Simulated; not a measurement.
# How the geometry moves the gap of Mg2Si (Fm-3m)

Aim: gaps of Mg2Si (Fm-3m) at the database cell and after a full relaxation.

Calculated with an electronic-structure code; PBE, HSE06 and G0W0, plane waves, PAW.

This is a report of a sequence of runs, with most program output left out.

## (1) The structure

The structure is cubic, space group Fm-3m (No. 225). Conventional cell: a = 6.350 Å, b = 6.350 Å, c = 6.350 Å, α = 90.00°, β = 90.00°, γ = 90.00°. Nearest to Mg lie 4 Si at 2.75 Å. Nearest to Si lie 8 Mg at 2.75 Å. Farther neighbours are not listed.

The cell and positions come from the Crystallography Open Database and are kept as given unless a step says otherwise.

## (2) PBE bands at the given cell

The cheap functional maps the bands first; the places of the edges decide which points the dearer methods must see.

This step: DFT, PBE, plane waves, PAW; PAW set soft_1.

Input file input.yaml:

```yaml
crystal:
  lattice:
    - [0.0, 3.175, 3.175]
    - [3.175, 0.0, 3.175]
    - [3.175, 3.175, 0.0]
  atoms:
    - { symbol: Mg, position: [0.25, 0.25, 0.25] }
    - { symbol: Mg, position: [0.75, 0.75, 0.75] }
    - { symbol: Si, position: [0.0, 0.0, 0.0] }
kpoints:
  mp_grid: { grid: [6, 6, 6] }
  band_path:
    path:
      - [[0.0, 0.0, 0.0], [0.5, 0.0, 0.5], [0.625, 0.25, 0.625]]
      - [[0.375, 0.375, 0.75], [0.0, 0.0, 0.0], [0.5, 0.5, 0.5], [0.5, 0.25, 0.75], [0.5, 0.0, 0.5]]
    npoints: 10
hamiltonian:
  xc: pbe
  pseudopotentials: { kind: paw, paw: { folder: soft_1 } }
scf:
  occupations: { method: fermi_dirac, width: 0.02 }
  n_extra_bands: 5
output:
  eigenvalues: true
  write_density: true
  write_potential: true
  elf: true
  volumetric_format: npy
```

The run is started by

```bash
> dft run input.yaml --threads 3 --pin off --max-ram 92160MiB --backend cuda --events-out ev --progress --plain --runs-dir out --devices 1 --max-vram 13GiB
```

Run time: 7 s. Hardware: 1 × NVIDIA H100 80GB HBM3 (shared by 6 runs) with 3 threads of AMD EPYC 7R13 (Zen 3), shared host; peak memory 0.87 GiB.

Numbers from this step:

```
filled bands         : 12
gap                  : 0.2040 eV
valence top at       : Γ
conduction bottom at : X
least direct gap     : 1.878 eV
```

The gap is indirect, with the least direct gap 1.67 eV higher.

## (3) The relaxed cell

Cell and ions were relaxed with PBE; that run is not shown. It left this cell:

The structure is cubic, space group Fm-3m (No. 225). Conventional cell: a = 6.364 Å, b = 6.364 Å, c = 6.364 Å, α = 90.00°, β = 90.00°, γ = 90.00°. Nearest to Mg lie 4 Si at 2.76 Å. Nearest to Si lie 8 Mg at 2.76 Å. Farther neighbours are not listed.

## (4) PBE at the relaxed cell

input.yaml, as its differences from that of step 2:

```diff
@@ -2,5 +2,5 @@
   lattice:
-    - [0.0, 3.175, 3.175]
-    - [3.175, 0.0, 3.175]
-    - [3.175, 3.175, 0.0]
+    - [0.0, 3.1817634782, 3.1817634782]
+    - [3.1817634782, 0.0, 3.1817634782]
+    - [3.1817634782, 3.1817634782, 0.0]
   atoms:
```

Elapsed: 7.3 s, on 1 × NVIDIA H100 80GB HBM3 (shared by 6 runs) with 3 threads; peak memory 0.9 GiB.

This step gave:

| Property | Result |
| --- | --- |
| gap | 0.2115 eV |
| valence top at | Γ |
| conduction bottom at | X |
| least direct gap | 1.840 eV |

The gap is indirect, with the least direct gap 1.63 eV higher.

## (5) HSE06 at the relaxed cell

The screened hybrid is the usual rung above semilocal functionals: a quarter of exact exchange, cut off beyond a few ångström.

This step: DFT, HSE06, plane waves, PAW; PAW set soft_1.

input.yaml, the sections that differ from step 4:

```yaml
kpoints:
  mp_grid: { grid: [4, 4, 4] }
  band_path:
    path:
      - [0.0, 0.0, 0.0]
      - [0.5, 0.0, 0.5]
      - [0.625, 0.25, 0.625]
      - [0.375, 0.375, 0.75]
      - [0.5, 0.5, 0.5]
      - [0.5, 0.25, 0.75]
    npoints: 1
hamiltonian:
  xc: hse06
  pseudopotentials: { kind: paw, paw: { folder: soft_1 } }
scf:
  occupations: { method: fixed }
  n_extra_bands: 5
# crystal, output: as in step 4
```

Elapsed: 25 s, on 1 × NVIDIA H100 80GB HBM3 (shared by 6 runs) with 3 threads; peak memory 1.1 GiB.

Numbers from this step:

| Item | Value |
| --- | --- |
| gap | 0.5793 eV |
| valence top at | Γ |
| conduction bottom at | X |
| least direct gap | 2.491 eV |

The gap stands +0.37 eV against PBE.

## (6) G0W0 at the relaxed cell

G0W0 replaces the xc potential by the self-energy, built once from these orbitals. Only a window of levels is corrected, while the sums run over the empty bands that the input names. This step takes PAW set soft_1 files.

This step: G0W0 on PBE, plane waves, PAW; PAW set soft_1.

Input file input.yaml:

```yaml
crystal:
  lattice:
    - [0.0, 3.1817634782, 3.1817634782]
    - [3.1817634782, 0.0, 3.1817634782]
    - [3.1817634782, 3.1817634782, 0.0]
  atoms:
    - { symbol: Mg, position: [0.25, 0.25, 0.25] }
    - { symbol: Mg, position: [0.75, 0.75, 0.75] }
    - { symbol: Si, position: [0.0, 0.0, 0.0] }
kpoints:
  mp_grid: { grid: [4, 4, 4] }
hamiltonian:
  xc: pbe
  pseudopotentials: { kind: paw, paw: { folder: soft_1 } }
scf:
  occupations: { method: fixed }
gw:
  n_empty_bands: 192
  ecut_chi: 120
  qp_bands: [v2, c2]
  qp_kpoints: band_edges
  screening: { model: contour_deformation }
```

The job ended after 18 s (1 × NVIDIA H100 80GB HBM3 (shared by 6 runs) with 3 threads; peak memory 1.1 GiB; 17 s of CPU time).

This step gave:

```yaml
bands_summed: 204
rpa_eps_infinity_on_this_mesh_eigenvalues: 28.55, 28.55, 28.55
plane_waves_in_the_screening_matrix: 181
g0w0_gap_on_the_mesh: 0.5095 eV
k_of_the_valence_top: 0, 0, 0
k_of_the_conduction_bottom: 0, -0.5, -0.5
starting_gap_on_the_mesh: 0.1807 eV
least_direct_g0w0_gap_on_the_computed_points: 2.319 eV
```

The gap on the mesh goes from 0.18 eV to 0.51 eV, a correction of +0.33 eV. Between the two edge states, bare exchange in place of the xc potential would open the gap by 4.58 eV, and correlation takes back 4.26 eV. The start differs from the 0.21 eV found before because the density comes from another mesh.

## (7) G0W0 at the given cell

input.yaml, the sections that differ from step 6:

```yaml
crystal:
  lattice:
    - [0.0, 3.175, 3.175]
    - [3.175, 0.0, 3.175]
    - [3.175, 3.175, 0.0]
  atoms:
    - { symbol: Mg, position: [0.25, 0.25, 0.25] }
    - { symbol: Mg, position: [0.75, 0.75, 0.75] }
    - { symbol: Si, position: [0.0, 0.0, 0.0] }
gw:
  n_empty_bands: 191
  ecut_chi: 120
  qp_bands: [v2, c2]
  qp_kpoints: band_edges
  screening: { model: contour_deformation }
# kpoints, hamiltonian, scf: as in step 6
```

Elapsed: 19 s, on 1 × NVIDIA H100 80GB HBM3 (shared by 6 runs) with 3 threads; peak memory 1.1 GiB.

This step gave:

- bands summed: 203
- RPA ε∞ on this mesh (eigenvalues): 28.22, 28.22, 28.22
- plane waves in the screening matrix: 181
- G0W0 gap on the mesh: 0.5037 eV
- k of the valence top: 0, 0, 0
- k of the conduction bottom: 0, -0.5, -0.5
- starting gap on the mesh: 0.1733 eV
- least direct G0W0 gap on the computed points: 2.359 eV

The gap on the mesh goes from 0.17 eV to 0.50 eV, a correction of +0.33 eV. Between the two edge states, bare exchange in place of the xc potential would open the gap by 4.59 eV, and correlation takes back 4.26 eV. The start differs from the 0.20 eV found before because the density comes from another mesh.

## (8) Together

G0W0 rows are gaps on the mesh, lowered by the amount that the mesh misses the start's edges, a rough step that assumes the same correction there.

```
   level  given cell (eV)  relaxed cell (eV)  change (eV)
     PBE             0.20               0.21        +0.01
   HSE06                -               0.58            -
G0W0@PBE             0.50               0.51        +0.01
```

## (9) Results

```yaml
volume_change: +0.6 %
pbe_given_cell: 0.20 eV
pbe_relaxed_cell: 0.21 eV
hse06_relaxed_cell: 0.58 eV
g0w0_pbe_relaxed_cell: 0.51 eV
g0w0_pbe_given_cell: 0.50 eV
known_limits: not at the basis limit; mesh may overstate the screening; coarse k mesh
```

Relaxation changes the volume by +0.6 % and the gap by +0.01 eV (PBE) and +0.01 eV (G0W0@PBE). Bands and cutoff are finite, so the gap is not at the basis limit. The miss can reach some tenths of an eV and take either sign; the mesh is an error of its own. The 4×4×4 mesh is coarse for this cell (its supercell is 18 Å along the shortest edge). The RPA ε∞ on it, from the PBE start, is 28.22; such meshes misread the long-range screening, most where the gap is narrow. The RPA ε∞ on this mesh reaches over 25; with a narrow direct gap a coarse mesh can overstate it, and the correction is then too small.

[Paths, hosts, dates, memory and timing lines, banners, echoed tables and standing remarks are left out of the program output.]

[Logs are printed without paths, hosts, clocks, repeated set-up lines and the standing remarks that a program may print on its own settings, such as how far it seeks lower states.]

[Runs of the session that timed out or met a known fault of the program may be left out.]

[Cells called generated may have been cut or substituted from an entry of the Crystallography Open Database or the Materials Project.]

[Hosts, paths, dates, database ids (printed as entryN), source tags and the programs' standing remarks are cut or masked in the printed files.]
